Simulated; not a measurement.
Records of electronic-structure calculations.

**Polarisability and absorbance of two-dimensional NiHS2 (model structure)**

The cell holds 4 atoms: 1 Ni, 2 S and 1 H. Cell: a = 3.532 Å, b = 3.532 Å, c = 31.244 Å, α = 90.0°, β = 90.0°, γ = 60.0°. All O replaced by S in a single layer of NiHO2; then relaxed. Vacuum lies along c.

```xyz
4
Lattice="3.5320 0.0000 0.0000 1.7660 3.0588 0.0000 0.0000 0.0000 31.2437" Properties=species:S:1:pos:R:3
Ni    3.5320    2.0392    8.8797
S     0.0000    0.0000    7.6004
S     1.7660    1.0196   10.0730
H     1.7660    1.0196   11.4382
```

| Quantity | Value |
| --- | --- |
| method | DFT, PBE+U, plane-wave PAW, default files, scalar-relativistic, independent-particle optical response without local fields (and 2 further levels or steps) |
| program | unnamed code |
| settings of one run | response mesh 21×21×1, line width 0.1 eV, carrier damping 0.03 eV, cutoff 420 eV, Fermi-Dirac occupations, smearing width 0.1 eV, geometry relaxed, collinear spin, starting moments 1 0 0 0 μB |
| cost | 3 runs, 3.7 min in all on 4 threads of Intel Xeon Platinum 8259CL at 2.50GHz (Skylake/Cascade Lake), shared host (the runs of this entry) |
| notes | The run is spin-polarised, with a total moment of 1.00 μB a cell (absolute 1.82). Values taken over the cell’s volume include its vacuum. The program’s warnings: filled band counts differ across k points, optics band completion and optics on partly filled bands. The Fermi-Dirac width of 0.1 eV acts as an electron temperature of 1200 K in the carriers’ term. The carriers’ damping of 0.03 eV is typed, not computed; it shapes the response at the lowest energies. The magnetic state comes from one start and need not be the lowest. |
| gap on the path | 0 eV |
| strongest absorbance peak | 9.28 eV |
| peak absorbance | 13.2 % |

At this level (PBE+U, independent particles) the NiHS2 sheet is metallic or nearly so and absorbs 1.1 % of green light at normal incidence. In the base run the highest peak of the absorbance, the carriers’ rise at the lowest energies apart, is 13.2 % of normally incident light, at 9.28 eV (E ∥ x, up to 10 eV).

[Logs are printed without paths, hosts, clocks, repeated set-up lines and the standing remarks that a program may print on its own settings, such as how far it seeks lower states.]

[Hosts, paths, dates, database ids (printed as entryN), source tags and the programs' standing remarks are cut or masked in the printed files.]
